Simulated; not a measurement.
# SiC (P6_3mc): Sb_C, q = +1, part 2 of 2

Aim: the structure, spin and electronic states of Sb_C in SiC (P6_3mc) with charge +1. The model is a cell of 108 host atoms with 1 C taken out and 1 Sb put in.

Plane-wave PAW DFT, r2SCAN; relaxation and single points of a defect supercell at fixed charge in a uniform background.

So far: Starting point; Relaxation, r2SCAN.

### 3. Levels and charges at this geometry

Level of this step: plane-wave PAW DFT, r2SCAN; single point of a charged defect supercell on the structure relaxed with r2SCAN; PAW set soft_1.

The relaxed structure is kept and the sampling changed to a 2×2×2 shifted mesh. This run also reports how far each state near the gap is spread.

The sampling is now a 2×2×2 shifted mesh.

The input, qp1.point/input.yaml:

```yaml
crystal:
  checkpoint: "../qp1.relax.run"
  host: checkpoint
total_charge: 1
basis:
  ecutwfc: 500
  xc_grid: 2
hamiltonian:
  xc: r2scan
  pseudopotentials: { kind: paw, paw: { folder: soft_1 } }
kpoints:
  mp_grid: { grid: [2, 2, 2], shift: [0.5, 0.5, 0.5] }
scf:
  occupations: { method: fermi_dirac, width: 0.01 }
  max_iter: 80
output:
  forces: true
  eigenvalues: true
  charged_corrections:
    epsilon: [7.09, 7.09, 7.35]
    static_epsilon: [10.43, 10.43, 10.95]
    defect_position: [0.555556, 0.444444, 0.541528]
  eigenstates: { localisation: true }
  populations: true
  band_densities: [{ bands: [v1, v1] }, { bands: [c1, c1] }]
  write_density: true
  write_potential: true
  volumetric_format: npy
checkpoint:
  read: "../qp1.relax.run"
  write: "../qp1.point.run"
  compress: false
  write_wavefunctions: false
  write_every: 100000
```

The run is started by

```bash
$ dft run input.yaml --threads 4 --pin off --max-ram 15073MiB --backend cpu --events-out ev --progress --plain --runs-dir out
```

Numbers of over 12 decimals in the logs are rounded to 6 here.

The log of the run:

```text
[...]
crystal.checkpoint: the structure is that of <dir>, a `relax` run, at its step 7: its result, under r2scan at a charge of 1 e; 108 atoms read, 0 with a starting moment; crystal.structure_sha256 for this input is
[...]
Crystal: 108 atoms, lattice volume = 1116.095 Å³
Basis set: ecut = 500 eV, 28399 PW (Γ), exchange–correlation on 144×144×240 points (8 copies of the dense FFT grid, shifted against one another)
Bands: 329, of which v1, the nominal top of the filled ones, is band 221 counted from 1 (220 counted from 0)
Symmetry: 1 space group operations
[...]
k-points: 4 of 8 (time reversal used)
[...]
SCF iter   6: F=-54382.900260 eV  HF=-54382.900260 eV  |F-HF|=1.26e-8  |Δ(HF+E_count)|=   7.30e-8  Δρ=2.02e-6  dr2=5.03e-8  dr2_τ=4.47e-9  ethr=2.26e-11  ⟨swp⟩=15.8  Hψ=10616  notcnv=0
SCF 1 converged in 6 iterations: F = -54382.900260 eV  dr2 = 5.03e-8
[...]
SCF converged after 6 iterations
Free energy (F): -54382.900260 eV
[...]
Internal energy: -54382.900260 eV  (E = F + TS)
E sigma→0 (E₀):  -54382.900260 eV
Fermi energy:    11.085702 eV
[...]
--- Forces (eV/Å), atoms counted from 1 ---
  atom   1  Si     0.04086849    -0.03071057     0.03856303
  atom   2  Si    -0.05194102     0.01420709     0.03192616
  [... 8 atoms left out ...]
  atom  11  C     -0.12940714    -0.09944372    -0.04374299
  [... 35 atoms left out ...]
  atom  47  C      0.02122287     0.06711701    -0.02643901
  [... 3 atoms left out ...]
  atom  51  Si     0.07129258    -0.04355667     0.00941651
  [... 1 atom left out ...]
  atom  53  Si     0.06715470     0.10941840     0.00189072
  [... 5 atoms left out ...]
  atom  59  Sb     0.00856725    -0.00618713     0.01601430
  [... 11 atoms left out ...]
  atom  71  C     -0.07562022     0.00842591    -0.05392423
  [... 17 atoms left out ...]
  atom  89  Si     0.03428851    -0.01273590     0.07745241
  [... 5 atoms left out ...]
  atom  95  C     -0.05250722    -0.05873218    -0.03460985
  [... 5 atoms left out ...]
  atom 101  Si    -0.05898915    -0.10934050    -0.00161339
  [... 5 atoms left out ...]
  atom 107  C      0.01638691     0.15344867    -0.04468594
  [... 1 atom left out ...]
  max |Σ_I F_I| component: 3.66e-2 eV/Å
[...]
F Makov-Payne    = n/a  (the rows are of the electrons' constant alone; dft place-levels tells what screens the charge)
[...]
--- Band table (eV) ---
[...]
[... further k-points left out ...]
--- Löwdin populations: 108 sites ---
  site symbol       q [e]
     0     Si      2.9250
     1     Si      2.9240
  [... 8 atoms left out ...]
    10      C      4.9711
  [... 35 atoms left out ...]
    46      C      4.9689
  [... 3 atoms left out ...]
    50     Si      3.1613
  [... 1 atom left out ...]
    52     Si      3.1773
  [... 5 atoms left out ...]
    58     Sb     14.6203
  [... 11 atoms left out ...]
    70      C      4.9692
  [... 17 atoms left out ...]
    88     Si      3.1820
  [... 5 atoms left out ...]
    94      C      4.9688
  [... 5 atoms left out ...]
   100     Si      3.1776
  [... 5 atoms left out ...]
   106      C      4.9711
  [... 1 atom left out ...]
  spilling = 0.010108 (of n_electrons = 442.000000)
--- Band densities, each state counted as filled ---
  window                                       electrons  max residual (eV)  cut levels
  bands: [v1, v1]                               2.000000             1.8e-9           0
  bands: [c1, c1]                               2.000000             4.3e-4           0
```

Wall time 3.5 min (4 threads of Arm Neoverse V1, shared host); peak memory 8.1 GiB.

Under r2SCAN at a 2×2×2 shifted mesh the largest force component on this structure is 0.15 eV/Å, so it isn't at rest in these settings.

States next to the filling edge at the first k-point, on the run's own zero (eigenstates.tsv). The participation number counts the atoms that a state is spread over, of 108; bands count from 0.

| spin | band | energy (eV) | occupation | participation | largest share on | share |
| --- | --- | --- | --- | --- | --- | --- |
| both | 215 | 9.068 | 2.00 | 67.1 | Sb59 | 0.04 |
| both | 216 | 9.171 | 2.00 | 66.0 | C43 | 0.04 |
| both | 217 | 9.262 | 2.00 | 72.1 | Sb59 | 0.03 |
| both | 218 | 9.357 | 2.00 | 55.1 | Sb59 | 0.08 |
| both | 219 | 9.608 | 2.00 | 27.1 | Sb59 | 0.13 |
| both | 220 | 9.743 | 2.00 | 16.5 | Sb59 | 0.17 |
| both | 221 | 12.249 | 0.00 | 60.6 | Si51 | 0.04 |
| both | 222 | 12.518 | 0.00 | 100.5 | Si75 | 0.02 |
| both | 223 | 12.717 | 0.00 | 73.7 | Si64 | 0.03 |
| both | 224 | 12.819 | 0.00 | 97.4 | Si4 | 0.02 |
| both | 225 | 12.997 | 0.00 | 94.5 | Si87 | 0.02 |

Under r2SCAN at the first k-point of a 2×2×2 shifted mesh, the highest filled state is spread over 16 of 108 atoms, and the lowest empty one, 2.51 eV above it, is spread over 61 of 108 atoms.

Löwdin populations of the atoms near the centre, and their excess over far atoms of the same element, which can also hold differences between inequivalent host sites (the log counts sites from 0):

| atom | distance from the centre (Å) | electrons | excess |
| --- | --- | --- | --- |
| Sb59 | 0.05 | 14.620 | - |
| Si89 | 2.26 | 3.182 | 0.250 |
| Si101 | 2.28 | 3.178 | 0.246 |
| Si53 | 2.28 | 3.177 | 0.245 |
| Si51 | 2.34 | 3.161 | 0.229 |
| C95 | 3.13 | 4.969 | -0.009 |
| C47 | 3.13 | 4.969 | -0.008 |
| C11 | 3.13 | 4.971 | -0.006 |

Smooth density of the highest filled band in the ac plane at fractional y = 0.444, through the centre, with atoms of Si and C and Sb within 0.45 Å of it.

Ten steps, logarithmic in the rise over the least value, from '0' (0.000 Å⁻³) to '9' (0.055 Å⁻³), each cell a mean:
```
11111111111111111111111111
11111111111111111111111111
11111111111111111111111111
12211111111111111111111111
11111111111111111111111111
11111112221222112221111111
32221122223443224443221112
22222112223332222333221122
11122123212344323322133212
43455355435776036763356445
75689899647998998985589899
76789788658997778986578799
54454244446775257775344245
11111112222322123332222111
33322112234543124543221122
33333222334554235543332123
22232212212333223321222222
11112222111111111111123322
11122344211234343211245432
22233322211233333321222443
21122211111111112111111222
11111111111111111111111111
12111111111111111111111111
11111111111111111111111111
```
Columns run along a (9.2 Å), rows up along c (15.1 Å). Atoms in or near the plane, at fractional coordinates: Si at (0.22, 0.33), Si at (0.22, 0.67), C at (0.22, 0.21), C at (0.22, 0.54), Si at (0.55, 0.33), Si at (0.56, 0.70), C at (0.56, 0.21), Sb at (0.55, 0.54), Si at (0.89, 0.33), Si at (0.89, 0.67), C at (0.89, 0.21), C at (0.90, 0.54).

Smooth density of the lowest empty band in the ac plane at fractional y = 0.444, through the centre, with atoms of Si and C and Sb within 0.45 Å of it.

Ten even steps from '0' (-0.005 Å⁻³) to '9' (0.051 Å⁻³), each cell a mean:
```
00000000000111111100000000
00000000001111111110000000
00000000011100000111100000
10011111111111111111111111
11111111111134553210111111
10111111110137995210111111
10111221111113542111111221
11111111111111111111111111
11111011111111111111111111
11111111110111111111111111
10112221110111001110112121
11112222111111111111123221
11111111111111110011111100
11100000111110000111110000
00011000011001110001100001
10111100000111111100000011
11111000011111001110000011
00000110000001111000001100
00001110000011221000001111
00000000000000110000000000
00000000000000111111100000
00000000000000000000000000
00000000000000000000000000
00000000000000000000000000
```
Columns run along a (9.2 Å), rows up along c (15.1 Å). Atoms in or near the plane, at fractional coordinates: Si at (0.22, 0.33), Si at (0.22, 0.67), C at (0.22, 0.21), C at (0.22, 0.54), Si at (0.55, 0.33), Si at (0.56, 0.70), C at (0.56, 0.21), Sb at (0.55, 0.54), Si at (0.89, 0.33), Si at (0.89, 0.67), C at (0.89, 0.21), C at (0.90, 0.54).

Valence density in the ac plane at fractional y = 0.444, through the centre, with atoms of Si and C and Sb within 0.45 Å of it. It is the smooth field of the valence electrons, not physical close to the nuclei.

Ten steps, logarithmic in the rise over the least value, from '0' (0 e/Å³) to '9' (12 e/Å³), each cell a mean:
```
22211000122210001222210001
12210000122210000122100001
33321001233321001233310001
34431001234321001344321012
22211000122211001222210001
12211001122221111222110001
33322222233332123333322222
33332112332332122322332123
21122222211123332211122222
10123443210135654210134443
22235554322358996321245554
32345554322347885322345554
22222222211222332221222222
12211011111111111111111011
33322222222222122222222122
33332112333332113333332123
21222222221222222211222222
10123443210124443110134442
21235555321245554321245554
32234555322345554322345554
22222222222222222222222222
12210000122210000122110001
33321001233321001233310001
34431001234321001344321012
```
Columns run along a (9.2 Å), rows up along c (15.1 Å). Atoms in or near the plane, at fractional coordinates: Si at (0.22, 0.33), Si at (0.22, 0.67), C at (0.22, 0.21), C at (0.22, 0.54), Si at (0.55, 0.33), Si at (0.56, 0.70), C at (0.56, 0.21), Sb at (0.55, 0.54), Si at (0.89, 0.33), Si at (0.89, 0.67), C at (0.89, 0.21), C at (0.90, 0.54).

From the caveats of place-levels on the r2SCAN run of this state at a 2×2×2 shifted mesh, each cut to its opening words:

- charge +1: it parts from the run at its places by a charge that spreads by about 2.8 Å along one vector (1.4 Å or more is wide), by its potential at epsilon [7.09, 7.09, [...]

### 4. Outcome

```json
{
 "charge": "+1",
 "total moment": "none, the run has no spin polarisation",
 "energy gained in the first finished relaxation of this state as set up": "17.81 eV, from the randomly displaced start",
 "largest displacement from the ideal sites": "0.45 Å",
 "neighbours of Sb59": "Si 2.29, Si 2.29, Si 2.29, Si 2.30, C 3.13, C 3.13, C 3.13, C 3.13, C 3.14, C 3.14, C 3.15, C 3.16, C 3.16 Å",
 "move of Sb59 off its site": "0.05 Å",
 "highest filled state at the first k-point": "spread over 16 of 108 atoms",
 "lowest empty state at the first k-point": "2.51 eV above it, spread over 61 of 108 atoms"
}
```

At charge +1 the cell relaxes by 17.81 eV from its start (a figure that depends in part on that start) in its first finished relaxation; after the last one (r2SCAN) atoms stand up to 0.45 Å from the ideal sites; at the first k-point the highest filled state is spread over 16 of 108 atoms and the lowest empty one lies 2.51 eV above it. place-levels (r2SCAN) holds charge +1 at 0 μB, and puts (+1/0) at 2.31 eV above the valence top, with a gap of 2.37 eV. The energy fell by 17.815 eV from the randomly displaced start; against the sites as typed, Si51 ends farthest off, by 0.45 Å. Against a neutral run at the same places, place-levels reads the difference in charge as wide (2.82 Å where it is widest against the cell, wide from 1.39 Å); the carrier so read can be that of either run. Keep in mind: r2SCAN makes the gap too small and tends to spread out bound carriers; spin–orbit coupling, which can matter with heavy atoms, is left out; force components of up to 0.15 eV/Å remain in a run at the final settings.

[Logs are printed without paths, hosts, clocks, repeated set-up lines and the standing remarks that a program may print on its own settings, such as how far it seeks lower states.]

[Hosts, paths, dates, database ids (printed as entryN), source tags and the programs' standing remarks are cut or masked in the printed files.]

[A defect's name tells the site on which it was built; relaxed atoms can leave that site.]

[For some hosts the program warned that the k-mesh of the response run may be too coarse for force constants and the static dielectric constant; such warnings are not shown here.]
